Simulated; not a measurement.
# Si_i (4-fold void) in Si3N4 (P6_3/m), charge +1

One charge state (+1) of a self-interstitial in Si3N4 (P6_3/m), run in a cell of 126 host atoms with 1 Si put in.

Method: plane-wave PAW DFT, PBEsol; relaxation and single points of a defect supercell at fixed charge in a uniform background.

**1. Set-up**

The cell holds 127 atoms: 55 Si and 72 N. Its edges and angles: a = 13.206 Å, b = 13.206 Å, c = 8.731 Å, α = 90.0°, β = 90.0°, γ = 120.0°. It derives from Si3N4 (space group P6_3/m). Nearest the centre at fractional (0.354, 0.639, 0.218): Si127 at 0.00 Å, N25 at 2.21 Å, Si2 at 2.21 Å, N29 at 2.21 Å, N35 at 2.21 Å, N71 at 2.54 Å, Si5 at 2.58 Å, Si11 at 2.85 Å. The cell carries charge +1.

Screening for the image-charge correction: ε∞ = (4.29, 4.29, 4.37), ε0 = (8.29, 8.29, 8.25), from a response run on this crystal (DFPT, PBEsol) at that run's own cell.

The cell's shortest repeat is 8.7 Å.

Spin is on, and the cell's moment is fixed at 1 μB.

**2. Relaxing the atoms, PBEsol**

Each atom starts 0.05 Å or so off its site in a random direction. Forces are taken at one point at (¼, ¼, ¼). The cell holds 1 electron fewer than the neutral one, with a uniform background that keeps it neutral on the whole. The electron count is odd, so at least one spin is unpaired; this run locks the moment at 1 μB.

qp1_M1.relax/input.yaml reads:

```yaml
crystal:
  lattice:
    - [11.43668588, 6.60297367, 0.0]
    - [-11.43668588, 6.60297367, 0.0]
    - [0.0, 0.0, 8.73076733]
  atoms:
    - { symbol: Si, position: [0.01950046, 0.80655545, 0.25] }
    - { symbol: Si, position: [0.3528338, 0.47322211, 0.25] }
    - { symbol: Si, position: [0.68616713, 0.13988878, 0.25] }
    - { symbol: Si, position: [0.21294502, 0.01950046, 0.08333333] }
    - { symbol: Si, position: [0.54627835, 0.68616713, 0.08333333] }
    - { symbol: Si, position: [0.87961168, 0.3528338, 0.08333333] }
    - { symbol: Si, position: [0.13988878, 0.45372165, 0.08333333] }
    - { symbol: Si, position: [0.47322211, 0.12038832, 0.08333333] }
    - { symbol: Si, position: [0.80655545, 0.78705498, 0.08333333] }
    - { symbol: Si, position: [0.19344455, 0.21294502, 0.25] }
    - { symbol: Si, position: [0.52677789, 0.87961168, 0.25] }
    - { symbol: Si, position: [0.86011122, 0.54627835, 0.25] }
    - { symbol: Si, position: [0.12038832, 0.6471662, 0.25] }
    - { symbol: Si, position: [0.45372165, 0.31383287, 0.25] }
    - { symbol: Si, position: [0.78705498, 0.98049954, 0.25] }
    - { symbol: Si, position: [0.31383287, 0.86011122, 0.08333333] }
    - { symbol: Si, position: [0.6471662, 0.52677789, 0.08333333] }
    - { symbol: Si, position: [0.98049954, 0.19344455, 0.08333333] }
    - { symbol: "N", position: [0.0, 0.66666667, 0.25] }
    - { symbol: "N", position: [0.33333333, 0.33333333, 0.25] }
    - { symbol: "N", position: [0.66666667, 0.0, 0.25] }
    - { symbol: "N", position: [0.0, 0.33333333, 0.08333333] }
    - { symbol: "N", position: [0.33333333, 0.0, 0.08333333] }
    - { symbol: "N", position: [0.66666667, 0.66666667, 0.08333333] }
    - { symbol: "N", position: [0.21345843, 0.45653274, 0.25] }
    - { symbol: "N", position: [0.54679176, 0.12319941, 0.25] }
    - { symbol: "N", position: [0.8801251, 0.78986608, 0.25] }
    - { symbol: "N", position: [0.09025902, 0.8801251, 0.08333333] }
    - { symbol: "N", position: [0.42359235, 0.54679176, 0.08333333] }
    - { symbol: "N", position: [0.75692569, 0.21345843, 0.08333333] }
    - { symbol: "N", position: [0.12319941, 0.57640765, 0.08333333] }
    - { symbol: "N", position: [0.45653274, 0.24307431, 0.08333333] }
    - { symbol: "N", position: [0.78986608, 0.90974098, 0.08333333] }
    - { symbol: "N", position: [0.21013392, 0.09025902, 0.25] }
    - { symbol: "N", position: [0.54346726, 0.75692569, 0.25] }
    - { symbol: "N", position: [0.87680059, 0.42359235, 0.25] }
    - { symbol: "N", position: [0.1198749, 0.21013392, 0.08333333] }
    - { symbol: "N", position: [0.45320824, 0.87680059, 0.08333333] }
    - { symbol: "N", position: [0.78654157, 0.54346726, 0.08333333] }
    - { symbol: "N", position: [0.24307431, 0.78654157, 0.25] }
    - { symbol: "N", position: [0.57640765, 0.45320824, 0.25] }
    - { symbol: "N", position: [0.90974098, 0.1198749, 0.25] }
    - { symbol: Si, position: [0.01950046, 0.80655545, 0.58333333] }
    - { symbol: Si, position: [0.3528338, 0.47322211, 0.58333333] }
    - { symbol: Si, position: [0.68616713, 0.13988878, 0.58333333] }
    - { symbol: Si, position: [0.21294502, 0.01950046, 0.41666667] }
    - { symbol: Si, position: [0.54627835, 0.68616713, 0.41666667] }
    - { symbol: Si, position: [0.87961168, 0.3528338, 0.41666667] }
    - { symbol: Si, position: [0.13988878, 0.45372165, 0.41666667] }
    - { symbol: Si, position: [0.47322211, 0.12038832, 0.41666667] }
    - { symbol: Si, position: [0.80655545, 0.78705498, 0.41666667] }
    - { symbol: Si, position: [0.19344455, 0.21294502, 0.58333333] }
    - { symbol: Si, position: [0.52677789, 0.87961168, 0.58333333] }
    - { symbol: Si, position: [0.86011122, 0.54627835, 0.58333333] }
    - { symbol: Si, position: [0.12038832, 0.6471662, 0.58333333] }
    - { symbol: Si, position: [0.45372165, 0.31383287, 0.58333333] }
    - { symbol: Si, position: [0.78705498, 0.98049954, 0.58333333] }
    - { symbol: Si, position: [0.31383287, 0.86011122, 0.41666667] }
    - { symbol: Si, position: [0.6471662, 0.52677789, 0.41666667] }
    - { symbol: Si, position: [0.98049954, 0.19344455, 0.41666667] }
    - { symbol: "N", position: [0.0, 0.66666667, 0.58333333] }
    - { symbol: "N", position: [0.33333333, 0.33333333, 0.58333333] }
    - { symbol: "N", position: [0.66666667, 0.0, 0.58333333] }
    - { symbol: "N", position: [0.0, 0.33333333, 0.41666667] }
    - { symbol: "N", position: [0.33333333, 0.0, 0.41666667] }
    - { symbol: "N", position: [0.66666667, 0.66666667, 0.41666667] }
    - { symbol: "N", position: [0.21345843, 0.45653274, 0.58333333] }
    - { symbol: "N", position: [0.54679176, 0.12319941, 0.58333333] }
    - { symbol: "N", position: [0.8801251, 0.78986608, 0.58333333] }
    - { symbol: "N", position: [0.09025902, 0.8801251, 0.41666667] }
    - { symbol: "N", position: [0.42359235, 0.54679176, 0.41666667] }
    - { symbol: "N", position: [0.75692569, 0.21345843, 0.41666667] }
    - { symbol: "N", position: [0.12319941, 0.57640765, 0.41666667] }
    - { symbol: "N", position: [0.45653274, 0.24307431, 0.41666667] }
    - { symbol: "N", position: [0.78986608, 0.90974098, 0.41666667] }
    - { symbol: "N", position: [0.21013392, 0.09025902, 0.58333333] }
    - { symbol: "N", position: [0.54346726, 0.75692569, 0.58333333] }
    - { symbol: "N", position: [0.87680059, 0.42359235, 0.58333333] }
    - { symbol: "N", position: [0.1198749, 0.21013392, 0.41666667] }
    - { symbol: "N", position: [0.45320824, 0.87680059, 0.41666667] }
    - { symbol: "N", position: [0.78654157, 0.54346726, 0.41666667] }
    - { symbol: "N", position: [0.24307431, 0.78654157, 0.58333333] }
    - { symbol: "N", position: [0.57640765, 0.45320824, 0.58333333] }
    - { symbol: "N", position: [0.90974098, 0.1198749, 0.58333333] }
    - { symbol: Si, position: [0.01950046, 0.80655545, 0.91666667] }
    - { symbol: Si, position: [0.3528338, 0.47322211, 0.91666667] }
    - { symbol: Si, position: [0.68616713, 0.13988878, 0.91666667] }
    - { symbol: Si, position: [0.21294502, 0.01950046, 0.75] }
    - { symbol: Si, position: [0.54627835, 0.68616713, 0.75] }
    - { symbol: Si, position: [0.87961168, 0.3528338, 0.75] }
    - { symbol: Si, position: [0.13988878, 0.45372165, 0.75] }
    - { symbol: Si, position: [0.47322211, 0.12038832, 0.75] }
    - { symbol: Si, position: [0.80655545, 0.78705498, 0.75] }
    - { symbol: Si, position: [0.19344455, 0.21294502, 0.91666667] }
    - { symbol: Si, position: [0.52677789, 0.87961168, 0.91666667] }
    - { symbol: Si, position: [0.86011122, 0.54627835, 0.91666667] }
    - { symbol: Si, position: [0.12038832, 0.6471662, 0.91666667] }
    - { symbol: Si, position: [0.45372165, 0.31383287, 0.91666667] }
    - { symbol: Si, position: [0.78705498, 0.98049954, 0.91666667] }
    - { symbol: Si, position: [0.31383287, 0.86011122, 0.75] }
    - { symbol: Si, position: [0.6471662, 0.52677789, 0.75] }
    - { symbol: Si, position: [0.98049954, 0.19344455, 0.75] }
    - { symbol: "N", position: [0.0, 0.66666667, 0.91666667] }
    - { symbol: "N", position: [0.33333333, 0.33333333, 0.91666667] }
    - { symbol: "N", position: [0.66666667, 0.0, 0.91666667] }
    - { symbol: "N", position: [0.0, 0.33333333, 0.75] }
    - { symbol: "N", position: [0.33333333, 0.0, 0.75] }
    - { symbol: "N", position: [0.66666667, 0.66666667, 0.75] }
    - { symbol: "N", position: [0.21345843, 0.45653274, 0.91666667] }
    - { symbol: "N", position: [0.54679176, 0.12319941, 0.91666667] }
    - { symbol: "N", position: [0.8801251, 0.78986608, 0.91666667] }
    - { symbol: "N", position: [0.09025902, 0.8801251, 0.75] }
    - { symbol: "N", position: [0.42359235, 0.54679176, 0.75] }
    - { symbol: "N", position: [0.75692569, 0.21345843, 0.75] }
    - { symbol: "N", position: [0.12319941, 0.57640765, 0.75] }
    - { symbol: "N", position: [0.45653274, 0.24307431, 0.75] }
    - { symbol: "N", position: [0.78986608, 0.90974098, 0.75] }
    - { symbol: "N", position: [0.21013392, 0.09025902, 0.91666667] }
    - { symbol: "N", position: [0.54346726, 0.75692569, 0.91666667] }
    - { symbol: "N", position: [0.87680059, 0.42359235, 0.91666667] }
    - { symbol: "N", position: [0.1198749, 0.21013392, 0.75] }
    - { symbol: "N", position: [0.45320824, 0.87680059, 0.75] }
    - { symbol: "N", position: [0.78654157, 0.54346726, 0.75] }
    - { symbol: "N", position: [0.24307431, 0.78654157, 0.91666667] }
    - { symbol: "N", position: [0.57640765, 0.45320824, 0.91666667] }
    - { symbol: "N", position: [0.90974098, 0.1198749, 0.91666667] }
    - { symbol: Si, position: [0.353657, 0.639349, 0.218405] }
  host:
    repeats: [1, 1, 3]
    atoms:
      - { symbol: Si, position: [0.01950046, 0.80655545, 0.75] }
      - { symbol: Si, position: [0.3528338, 0.47322211, 0.75] }
      # ... 40 more atoms of the perfect host
total_charge: 1
basis:
  ecutwfc: 420
  xc_grid: 2
hamiltonian:
  xc: pbesol
  pseudopotentials: { kind: paw, paw: { folder: soft_1 }, xc_functional: pbe }
kpoints:
  mp_grid: { grid: [1, 1, 1], shift: [0.25, 0.25, 0.25] }
magnetization:
  spin_polarized: true
  initial_magnetization: 1
  spin_locking: { lock_magnetization: hard }
scf:
  occupations: { method: fixed }
  max_iter: 80
output:
  forces: true
  charged_corrections:
    epsilon: [4.29, 4.29, 4.37]
    static_epsilon: [8.29, 8.29, 8.25]
    defect_position: [0.353657, 0.639349, 0.218405]
relax:
  f_tol: 0.02
  max_steps: 80
  random_displacement: { amplitude: 0.05, seed: 1337 }
checkpoint:
  write: "../qp1_M1.relax.run"
  compress: false
  write_wavefunctions: true
  write_every: 100000
```

Started as:

```
> dft run input.yaml --threads 8 --pin off --max-ram 15073MiB --backend cpu --events-out ev --progress --plain --runs-dir out
```

Numbers of over 12 decimals in the logs are rounded to 6 here.

Output:

```text
[... repeated set-up lines and file paths are left out, and long positions are rounded to six places ...]
Engine: dft, aarch64-unknown-linux-gnu
Pseudopotentials: kind: paw
Pseudopotential: Si, paw, valence charge 4, recommended cutoff 420 eV (normal), soft_1/Si.paw
Pseudopotential: N, paw, valence charge 5, recommended cutoff 420 eV (normal), soft_1/N.paw
Functional definition: PBEsol
  exchange = pbesol_x
  correlation = pbesol_c
Crystal: 127 atoms, lattice volume = 1318.628 Å³
Basis set: ecut = 420 eV, 25805 PW (Γ), exchange–correlation on 180×180×120 points (8 copies of the dense FFT grid, shifted against one another)
Bands: 417, of which v1, the nominal top of the filled ones, is band 290 counted from 1 (289 counted from 0)
Symmetry: 1 space group operations
k-points: 1
Non-local potential: Si, projectors of the file, l = 0: 2, l = 1: 2, l = 2: 1
Non-local potential: N, projectors of the file, l = 0: 2, l = 1: 2, l = 2: 1
PAW form: soft (Blöchl's): semilocal exchange-correlation on the pseudo side does not see the compensation charge
PAW frozen core: Si, regenerated for the run's functional, and the local potential with it (the file was generated under x = pbe(κ = 0.804, μ = 0.219515), c = pbe(β = 0.066725))
PAW frozen core: N, regenerated for the run's functional, and the local potential with it (the file was generated under x = pbe(κ = 0.804, μ = 0.219515), c = pbe(β = 0.066725))
PAW one-centre angular grid: Si, 110 points (default); XC on 64 Gauss nodes
PAW one-centre angular grid: N, 110 points (default); XC on 64 Gauss nodes
Initial density: superposition of atomic densities (chi_scale 0.1, normalization cell, long waves kept (reshape's long-wave potential 0.21 eV rms))
Starting moments: Σ|m| = 1 μB on 127 of 127 sites
Initial wavefunctions: pseudopotential atomic-orbital guess
Functional: x = pbesol(κ = 0.804, μ = 0.123457), c = pbesol(β = 0.046)
SCF iter   1: F=—  HF=-61682.889678 eV  |F-HF|=—  |Δ(HF+E_count)|=         —  Δρ=7.48e-2 (↑7.45e-2 ↓7.48e-2)  dr2=3.09e2  dr2_m=1.23e-1  M=1.000 μB ∫|m|=1.026 μB  β_m=0.30  ethr=3.10e-3  ⟨swp⟩=6.0  Hψ=3318  notcnv=0  defer=246
preconditioner: auto → Resta (q_TF=auto, 2.379 Å⁻¹)  ε∞=3.6  [insulator: Δε(μ)=0.728 eV  Ē_g=15.322 eV  n_scr=282 (ndim 8)  ℏωp=24.6 eV  f_vac=0.008  ε∞_Penn≈3.6]
spin=Collinear: Resta preconditioning applied to the charge; magnetization (m = ρ↑ − ρ↓) channel mixes plain (no charge-response kernel on spin).
SCF iter   2: F=—  HF=-61608.033693 eV  |F-HF|=—  |Δ(HF+E_count)|=    7.49e1  Δρ=3.81e-2 (↑3.80e-2 ↓3.81e-2)  dr2=7.78e1  dr2_m=5.68e-2  M=1.000 μB ∫|m|=1.023 μB  β_m=0.44  ethr=3.10e-3  ⟨swp⟩=3.0  Hψ=1441  notcnv=0  defer=251
SCF iter   3: F=—  HF=-61586.030030 eV  |F-HF|=—  |Δ(HF+E_count)|=    2.20e1  Δρ=1.41e-2 (↑1.41e-2 ↓1.41e-2)  dr2=5.38e0  dr2_m=9.28e-3  M=1.000 μB ∫|m|=1.094 μB  β_m=0.70  ethr=3.10e-3  ⟨swp⟩=3.0  Hψ=1300  notcnv=0  defer=251
SCF iter   4: F=—  HF=-61585.114954 eV  |F-HF|=—  |Δ(HF+E_count)|=   9.15e-1  Δρ=1.50e-3 (↑1.50e-3 ↓1.45e-3)  dr2=1.35e-1  dr2_m=2.99e-4  M=1.000 μB ∫|m|=1.103 μB  β_m=0.73  ethr=9.30e-4  ⟨swp⟩=2.5  Hψ=857  notcnv=0  defer=251
SCF iter   5: F=—  HF=-61585.144872 eV  |F-HF|=—  |Δ(HF+E_count)|=   2.99e-2  Δρ=7.35e-4 (↑7.09e-4 ↓7.35e-4)  dr2=2.99e-2  dr2_m=7.93e-5  M=1.000 μB ∫|m|=1.089 μB  β_m=0.78  ethr=2.32e-5  ⟨swp⟩=3.0  Hψ=1177  notcnv=0  defer=251
SCF iter   6: F=—  HF=-61585.155196 eV  |F-HF|=—  |Δ(HF+E_count)|=   1.03e-2  Δρ=3.50e-4 (↑3.50e-4 ↓3.43e-4)  dr2=7.50e-3  dr2_m=3.51e-5  M=1.000 μB ∫|m|=1.088 μB  β_m=0.82  ethr=5.16e-6  ⟨swp⟩=3.0  Hψ=1177  notcnv=0  defer=251
SCF iter   7: F=—  HF=-61585.158412 eV  |F-HF|=—  |Δ(HF+E_count)|=   3.22e-3  Δρ=9.67e-5 (↑9.67e-5 ↓9.48e-5)  dr2=8.78e-4  dr2_m=1.12e-6  M=1.000 μB ∫|m|=1.088 μB  β_m=0.88  ethr=1.30e-6  ⟨swp⟩=3.0  Hψ=1419  notcnv=0  defer=251
[...]
SCF converged after 7 iterations
Stability checked in part: among states of this total moment the steps that led to this state did not find it unstable. No probe was made; neither looks for a lower state of another moment (fixed_total_moment; see scf.lower_state_search)
Magnetization: 1.0000 μB (290.0000 up, 289.0000 down)
Absolute magnetization: 1.0559 μB (∫|ρ↑−ρ↓|, with the PAW one-centre terms)
Spin contamination: 0.0037 ħ² per cell (⟨S²⟩ above its minimum at these occupations)
Per-site moments (μB) at R_I (Å): [(9.926325615703165e-5, 0.715174), (0.000695235, 0.704524), (2.8290273037812634e-5, 0.715230), [... 124 left out ...]
Free energy (F): -61591.077721 eV
Harris-Foulkes:  -61591.077721 eV  (|F-HF|=1.27e-9)
Internal energy: -61591.077721 eV  (E = F + TS)
E sigma→0 (E₀):  -61591.077721 eV
Fermi energy:    10.417698 (↑ 10.417698, ↓ 8.295205) eV
--- Per-component energies (eV) ---
  E_band       = 576.425140
  E_kinetic    = 11978.500206
  E_local      = -17931.425008  (includes V_loc(G=0)·N_el)
  E_nonlocal   = 3693.129627
  E_hartree    = 6301.509492
  E_xc         = -7422.597110
  E_vxc        = -8169.937145  (∫ρ·V_xc dr)
  E_paw        = -36290.118237  (= ΣΔE_a)
  E_vpaw       = -1596.925345  (= ΣTr[D̂ρ^β])
  E_aug_tail   = 0.064541  (compensation charges beyond the density's cutoff)
  E_ewald      = -21923.900184
  E_core_change = 3.758953  (= ΣΔE_core)
  E_smearing   = -0.000000  (= −TS)
  E_closure    = -0.000000  (closes the sum)
  E_deformation_potential = 16.468684  (in the stress; not in F)
  Σ components = -61591.077721   (vs F -61591.077721, Δ=0.00e0)
--- Forces (eV/Å), atoms counted from 1 ---
  atom   1  Si     0.00100499     0.00058978     0.00069956
  atom   2  Si    -0.00182822    -0.00128770    -0.00303244
  [... 2 atoms left out ...]
  atom   5  Si    -0.00432061    -0.00281416     0.00023458
  [... 1 atom left out ...]
  atom   7  Si    -0.00162977     0.00097992     0.00066131
  [... 3 atoms left out ...]
  atom  11  Si    -0.00005657    -0.00288624    -0.00171220
  [... 13 atoms left out ...]
  atom  25  N     -0.00068626     0.00007031    -0.00034729
  [... 3 atoms left out ...]
  atom  29  N      0.00318484    -0.00158088     0.00104708
  [... 5 atoms left out ...]
  atom  35  N      0.00038885     0.00002391    -0.00030358
  [... 11 atoms left out ...]
  atom  47  Si    -0.00300729     0.00229557    -0.00297547
  [... 23 atoms left out ...]
  atom  71  N      0.00019027     0.00131156    -0.00008830
  [... 55 atoms left out ...]
  atom 127  Si    -0.00311537     0.00169986     0.00002132
  max |Σ_I F_I| component: 2.04e-5 eV/Å
--- Charged-cell corrections in eV (Makov–Payne, q = +1.000 e, ε = [8.290, 8.290, 8.250]) ---
  F (periodic)     = -61591.077721  (uncorrected; the corrections below are reported, never added to it)
  E_corr1          = +0.218289  (monopole, q²α_M/2ε̄L, of the cell on which ε is isotropic)
  F Makov-Payne    = -61590.859431  (F + E_corr1; no measured alignment; for a localised charge, not one spread in a band: unchecked)
  no potential alignment in this run, which stands beside a crystal: run the host's input off dft write-host-input, and read the two finished runs by dft place-levels (neither reads a slab, a wire or a sheet, whose cell leaves a vacuum)
--- Band table (eV) ---
  k-point 0 ↑: bands = ["-9.7299", "-9.5578", "-9.5095", "-9.0843", [... 409 left out ...] "17.2838", "17.2981", "17.3277", "17.3409"]
  k-point 0 ↓: bands = ["-9.7218", "-9.5523", "-9.5065", "-9.0773", [... 409 left out ...] "17.2956", "17.3106", "17.3352", "17.3446"]
--- Relaxed structure (8 steps of the walk, 8 accepted, 0 SCFs on fresh bases) ---
  F+E_penalty+E_count = -61591.07772079 eV   max|allowed force component| = 4.743e-3 eV/Å
  atoms:
    - { symbol: Si, position: [0.019271, 0.807433, 0.250585] }
    - { symbol: Si, position: [0.354637, 0.469405, 0.252977] }
    [... 2 atoms left out ...]
    - { symbol: Si, position: [0.551798, 0.687852, 0.081589] }
    [... 1 atom left out ...]
    - { symbol: Si, position: [0.136212, 0.448067, 0.081609] }
    [... 3 atoms left out ...]
    - { symbol: Si, position: [0.530435, 0.884939, 0.252942] }
    [... 13 atoms left out ...]
    - { symbol: N, position: [0.213693, 0.454679, 0.248033] }
    [... 3 atoms left out ...]
    - { symbol: N, position: [0.425433, 0.546954, 0.086540] }
    [... 5 atoms left out ...]
    - { symbol: N, position: [0.545068, 0.758640, 0.248019] }
    [... 11 atoms left out ...]
    - { symbol: Si, position: [0.546714, 0.686186, 0.417403] }
    [... 23 atoms left out ...]
    - { symbol: N, position: [0.424445, 0.546091, 0.417432] }
    [... 55 atoms left out ...]
    - { symbol: Si, position: [0.333399, 0.666390, 0.167153] }
```

Elapsed: 3.9 min, on 8 threads of Arm Neoverse V2, shared host; peak memory 5.6 GiB; 30 min of CPU time.

Step by step:

```tsv
step	energy less that of the first step (eV)	largest force component (eV/Å)
1	0.0000	3.3427
2	-3.8270	1.8731
3	-5.7764	0.4983
4	-5.8644	0.3676
5	-5.9003	0.2629
6	-5.9178	0.0265
7	-5.9178	0.0262
8	-5.9181	0.0047
```

The atoms that moved most (Å, from the sites as typed, ahead of the random displacement, the mean shift of all atoms taken out):

```tsv
atom	dx	dy	dz	length
Si127	-0.538	0.045	-0.449	0.703
Si2	0.067	-0.013	0.024	0.072
Si5	0.046	0.048	-0.017	0.069
Si7	0.025	-0.061	-0.017	0.068
Si11	-0.017	0.060	0.024	0.067
Si13	-0.037	-0.048	0.024	0.065
Si16	-0.058	0.012	-0.017	0.062
N29	0.022	0.014	0.026	0.037
```

The largest force component ends at 0.0047 eV/Å, within the tolerance of 0.02 eV/Å. The energy fell by 5.92 eV, counted from the randomly displaced start.

Neighbours of Si127 at the end:

```tsv
atom	distance (Å)
N29	2.525
N35	2.528
N25	2.529
N31	2.530
N38	2.531
N40	2.532
Si2	2.853
Si5	2.853
Si7	2.854
Si11	2.855
Si13	2.855
Si16	2.856
```

(Part 1 of 2 ends here.)

[Logs are printed without paths, hosts, clocks, repeated set-up lines and the standing remarks that a program may print on its own settings, such as how far it seeks lower states.]

[Hosts, paths, dates, database ids (printed as entryN), source tags and the programs' standing remarks are cut or masked in the printed files.]

[A defect's name tells the site on which it was built; relaxed atoms can leave that site.]

[For some hosts the program warned that the k-mesh of the response run may be too coarse for force constants and the static dielectric constant; such warnings are not shown here.]
